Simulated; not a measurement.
# Direct or indirect: BaTe (Fm-3m)

```cif
data_structure
_symmetry_space_group_name_H-M 'Fm-3m'
_symmetry_Int_Tables_number 225
_cell_length_a 6.8200
_cell_length_b 6.8200
_cell_length_c 6.8200
_cell_angle_alpha 90.000
_cell_angle_beta 90.000
_cell_angle_gamma 90.000
_cell_volume 317.21
loop_
_atom_site_label
_atom_site_type_symbol
_atom_site_symmetry_multiplicity
_atom_site_Wyckoff_symbol
_atom_site_fract_x
_atom_site_fract_y
_atom_site_fract_z
_atom_site_occupancy
Ba1 Ba 4 a 0.00000 0.00000 0.00000 1
Te1 Te 4 b 0.50000 0.00000 0.00000 1
```

Method: PBE, independent particles, without spin-orbit coupling, line width 0.15 eV (Gaussian). The band structure gives a fundamental gap of 1.43 eV. The spectrum of vertical transitions near the edge:

| E (eV) | Im ε, E ∥ xyz |
| --- | --- |
| 0.96 | 0.00 |
| 1.08 | 0.00 |
| 1.20 | 0.00 |
| 1.32 | 0.00 |
| 1.44 | 0.00 |
| 1.56 | 0.03 |
| 1.68 | 0.28 |
| 1.80 | 1.06 |
| 1.92 | 2.04 |
| 2.04 | 2.72 |
| 2.16 | 3.11 |
| 2.28 | 3.36 |
| 2.40 | 3.56 |
| 2.52 | 3.72 |
| 2.64 | 3.88 |
| 2.76 | 4.08 |
| 2.88 | 4.34 |
| 3.00 | 4.56 |

**Question.** Is the gap direct or indirect, and about where do vertical transitions set in?

**Answer.** Indirect, by the band path, whose least direct gap is 1.77 eV. The curves fit this: they stay near zero above 1.43 eV and rise only from about 1.8 eV, though a forbidden direct transition would look alike. Lines are broadened by 0.15 eV, which spreads the edge, and phonons, which would give weak absorption from the fundamental gap up, are left out.

What the underlying runs cost (PBE, BaTe, 2 atoms, k-mesh 6×6×6, cutoff 420 eV), all on 4 threads of Arm Neoverse V2, shared host:

| run | dense mesh | wall time |
| --- | --- | --- |
| SCF and bands | – | 0.98 s |
| SCF and optical response | 8×8×8 | 8.9 s |

[Logs are printed without paths, hosts, clocks, repeated set-up lines and the standing remarks that a program may print on its own settings, such as how far it seeks lower states.]
